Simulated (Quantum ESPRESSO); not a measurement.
# Migration barrier and hop rate of the doubly charged oxygen vacancy in corundum from one point on the flank

When sapphire or an alumina ceramic is annealed, oxygen vacancies move only if a neighbouring oxygen ion can climb out of its site and into the empty one. The barrier enters the rate exponentially. We ask how much of it can be inferred from the length of the path and one energy on its flank, and how far the vacancy would then travel in an hour at 600 K.

## Two profiles through one point

Let $x$ be the distance along the path, with equal minima at $x=0,\ \ell,\ 2\ell,\dots$ If the profile is symmetric about each minimum, its Fourier series, with the energy zero at the minima, is

$$E(x)=\sum_{n\ge1}A_n\left[1-\cos\frac{2\pi n x}{\ell}\right].$$

The first approximation keeps only $n=1$. Since $1-\cos 2\theta=2\sin^2\theta$, and the top lies at $x=\ell/2$,

$$E(x)=E_b\sin^2\frac{\pi x}{\ell},\qquad E_b^{\rm sin}=\frac{E_1}{\sin^2(\pi x_1/\ell)},$$

where $E_1$ is the energy at $x_1$.

Alternatively, we draw a parabola from each minimum, $\tfrac12kx^2$ and $\tfrac12k(x-\ell)^2$. The known point gives $k=2E_1/x_1^2$. The curves cross where $x^2=(x-\ell)^2$, at $x=\ell/2$, with height

$$E_b^{\rm par}=\frac12k\left(\frac{\ell}{2}\right)^2=\frac{k\ell^2}{8}.$$

This is an upper bound provided that $E(x)/x^2$ does not rise between $x_1$ and the top, that is, if the path only softens relative to the parabola. Real paths round off the cusp. As $x_1\to\ell/2$ both formulas return $E_1$; as $x_1\to0$ the parabolic value becomes $\pi^2/4$ times the sinusoidal one.

## From barrier to rate

Near the minimum the sinusoid is $E_b(\pi x/\ell)^2$, so its curvature is $K=2\pi^2E_b/\ell^2$. If the moving atom carries all the mass $M$,

$$\nu=\frac{1}{2\pi}\sqrt{\frac KM}=\frac1\ell\sqrt{\frac{E_b}{2M}}.$$

Transition-state theory assumes thermal equilibrium in the well and no recrossing of the top. The rate in one direction is the mean forward speed times the probability density at the top:

$$\Gamma=\int_0^\infty v\sqrt{\frac{M}{2\pi k_BT}}\,e^{-Mv^2/2k_BT}\,dv\;\frac{e^{-E_b/k_BT}}{\int_{-\infty}^{\infty}e^{-Kx^2/2k_BT}\,dx}.$$

The well has been taken as harmonic, which requires $k_BT\ll E_b$. The first integral is $\sqrt{k_BT/2\pi M}$ and the second $\sqrt{2\pi k_BT/K}$, hence

$$\Gamma=\nu\,e^{-E_b/k_BT}.$$

On a straight chain with two neighbours, $2\Gamma t$ independent hops of length $a$ occur in time $t$. Their mean square displacement is $2\Gamma t\,a^2=2Dt$, so

$$D=a^2\Gamma,\qquad L=\sqrt{2Dt}.$$

## The vacancy in corundum

The path data come from a density-functional calculation of one hop in a supercell of 80 sites. The starting structure was taken from the Materials Project.

| quantity | symbol | value | unit | origin |
| --- | --- | --- | --- | --- |
| length of the path in configuration space (all atoms) | $\ell$ | 2.761 | Å | computed [1] |
| path length at an early image | $x_1$ | 0.7558 | Å | computed [1] |
| energy of that image above the minimum | $E_1$ | 0.6232 | eV | computed [1] |
| distance jumped by the moving atom | $a$ | 2.316 | Å | computed [1] |
| mass of O | $M$ | 16 | u | tabulated atomic mass |
| temperature | $T$ | 600 | K | chosen condition |
| anneal time | $t$ | 3600 | s | chosen condition |

[1] Computed: Quantum ESPRESSO 7.5, Quantum ESPRESSO plane-wave DFT, PBEsol, GBRV 1.5 PBEsol potentials; nudged elastic band between two relaxed defect structures at fixed charge in a uniform background.

Constants: $e$ = 1.6022×10⁻¹⁹ C; $u$ = 1.6605×10⁻²⁷ kg; $k_B$ = 8.6173×10⁻⁵ eV/K.

**Sinusoidal barrier.** The phase of the known point is $\pi\times0.7558/2.761=0.8600$ rad, so

$$E_b^{\rm sin}=\frac{0.6232\ \text{eV}}{\sin^2(0.8600)}=1.085\ \text{eV}.$$

**Crossing parabolas.**

$$k=\frac{2\times0.6232\ \text{eV}}{(0.7558\ \text{Å})^2}=2.182\ \text{eV/Å}^2$$

$$E_b^{\rm par}=\frac{2.182\times2.761^2}{8}\ \text{eV}=2.079\ \text{eV}$$

**Attempt frequency.** With the sinusoidal barrier in joules, the mass in kilograms and the length in metres,

$$\nu=\frac{1}{2.761\times10^{-10}}\sqrt{\frac{1.085\times1.6022\times10^{-19}}{2\times16\times1.6605\times10^{-27}}}\ \text{s}^{-1}=6.55\ \text{THz}.$$

**Hop rate.** The exponent, close to $-21$, is carried without rounding:

$$\Gamma=6.55\times10^{12}\,\exp\left(-\frac{1.085}{8.6173\times10^{-5}\times600}\right)\text{s}^{-1}=5040\ \text{s}^{-1}.$$

**Diffusion.** With $a=2.316\times10^{-8}$ cm,

$$D=(2.316\times10^{-8})^2\times5040\ \text{cm}^2/\text{s}=2.70\times10^{-12}\ \text{cm}^2/\text{s}$$

$$L=\sqrt{2\times2.70\times10^{-12}\times3600}\ \text{cm}=1.39\times10^{-4}\ \text{cm}=1390\ \text{nm}$$

| quantity | by hand | reference | unit | hand value less reference |
| --- | --- | --- | --- | --- |
| barrier: sinusoid against the climbing image of the converged band | 1.085 | 0.9610 (a) | eV | +0.124 (+12.9 %) |
| barrier: crossing parabolas against the climbing image | 2.079 | 0.9610 (a) | eV | +1.12 (+116 %) |
| hop rate, against the same rate law with the climbing-image barrier and the frequency that it implies | 5040 | 52300 (a) | 1/s | −47300 (factor 0.096) |

(a) Full calculation, as in [1].

## How much was tested

The reference barrier is the climbing image of the same converged nudged elastic band that gave $\ell$, $x_1$ and $E_1$. The comparison therefore tests the shape of the profile, not the density functional, and the estimate saves no computation here.

Nor is the known point very close to the minimum: it lies more than halfway to the midpoint, at about 65 % of the reference barrier. Only the rest, about 0.34 eV, had to be predicted, and the sinusoid gives about 0.46 eV for it. Seen this way, the excess of 0.124 eV is more than a third of the part predicted. The parabolic bound holds, but at over twice the barrier it is of little use for a rate.

The reference rate uses the same rate law, so the tenfold shortfall in $\Gamma$ comes almost wholly from the barrier in the exponent. With the reference barrier, $L$ would be about three times longer.

Other doubts remain, whichever of the two barriers is used:

- **The barrier itself.** If the density functional were wrong by 0.1 eV, the rate at 600 K would change by a factor of about seven.
- **The mass.** The path length includes the motion of the neighbours. Aluminium is heavier than oxygen, but by less than a factor of two, so its share in the motion lowers $\nu$ by at most about a quarter.
- **The transverse modes.** Their stiffening at the saddle, which Vineyard's product includes, would lower the rate further.
- **The hop length.** Oxygen ions next to a +2 vacancy are drawn towards it, so the ion's jump is somewhat shorter than the spacing of the lattice sites, which is the vacancy's true step. This makes $D$ somewhat too small.

The diffusion length also needs a connected route. In corundum the shortest oxygen–oxygen contacts form separate triangles, the shared faces of the octahedra. The hop calculated here is one of them, so repeating it only carries the vacancy round a triangle. Long-range travel needs another kind of hop as well, and $L$ is the distance along an imagined straight chain of such hops, not one reached in the crystal. Tracer diffusion of oxygen would further require the vacancy fraction and a correlation factor.

## What the miss says about corundum

The sign of the miss can be read from the next Fourier term. We write

$$E(x)=E_b\sin^2\frac{\pi x}{\ell}+c\,\sin^2\frac{2\pi x}{\ell}.$$

The added term vanishes at the minima and at the top. Dividing $E(x_1)$ by $\sin^2(\pi x_1/\ell)$, as the estimate does, gives

$$E_b^{\rm sin}=E_b+4c\cos^2\frac{\pi x_1}{\ell}.$$

An estimate that is too high thus means $c>0$. The curvature at the top becomes $-2\pi^2(E_b-4c)/\ell^2$. Here $\cos^2(\pi x_1/\ell)$ is about 0.4, so $4c$ is roughly 0.3 eV, and in this two-term form the top is flatter than the sinusoid's by about a third.

The energy therefore climbs early and levels off towards a top broader than the sinusoid's, though about a third of the barrier is still to be climbed after the known point. In the calculated structures the oxygen ion has four aluminium neighbours at each end of the hop, and two of them are the same: it gives up two bonds, gains two and keeps two. The band gives only total energies, so it shows the shape of the climb but not how the lost, gained and kept bonds share in it.

Wall times in the study that this comes from, which may hold more runs than are used here (PBEsol, cutoff 489.8 eV), all on 4 MPI ranks of Arm Neoverse V1, shared host:

| program | run | formula | atoms | charge | k-mesh | runs | wall time |
| --- | --- | --- | --- | --- | --- | --- | --- |
| Quantum ESPRESSO's pw.x | cell relaxation | Al2O3 | 10 | 0 | 6×6×6 | 1 | 69 s |
| Quantum ESPRESSO's pw.x | relaxation of atoms | Al32O47 | 79 | +2 | – | 2 | 4.5 min each |
| Quantum ESPRESSO's neb.x | nudged elastic band | Al32O47 | 79 | +2 | – | 1 | 17 min |
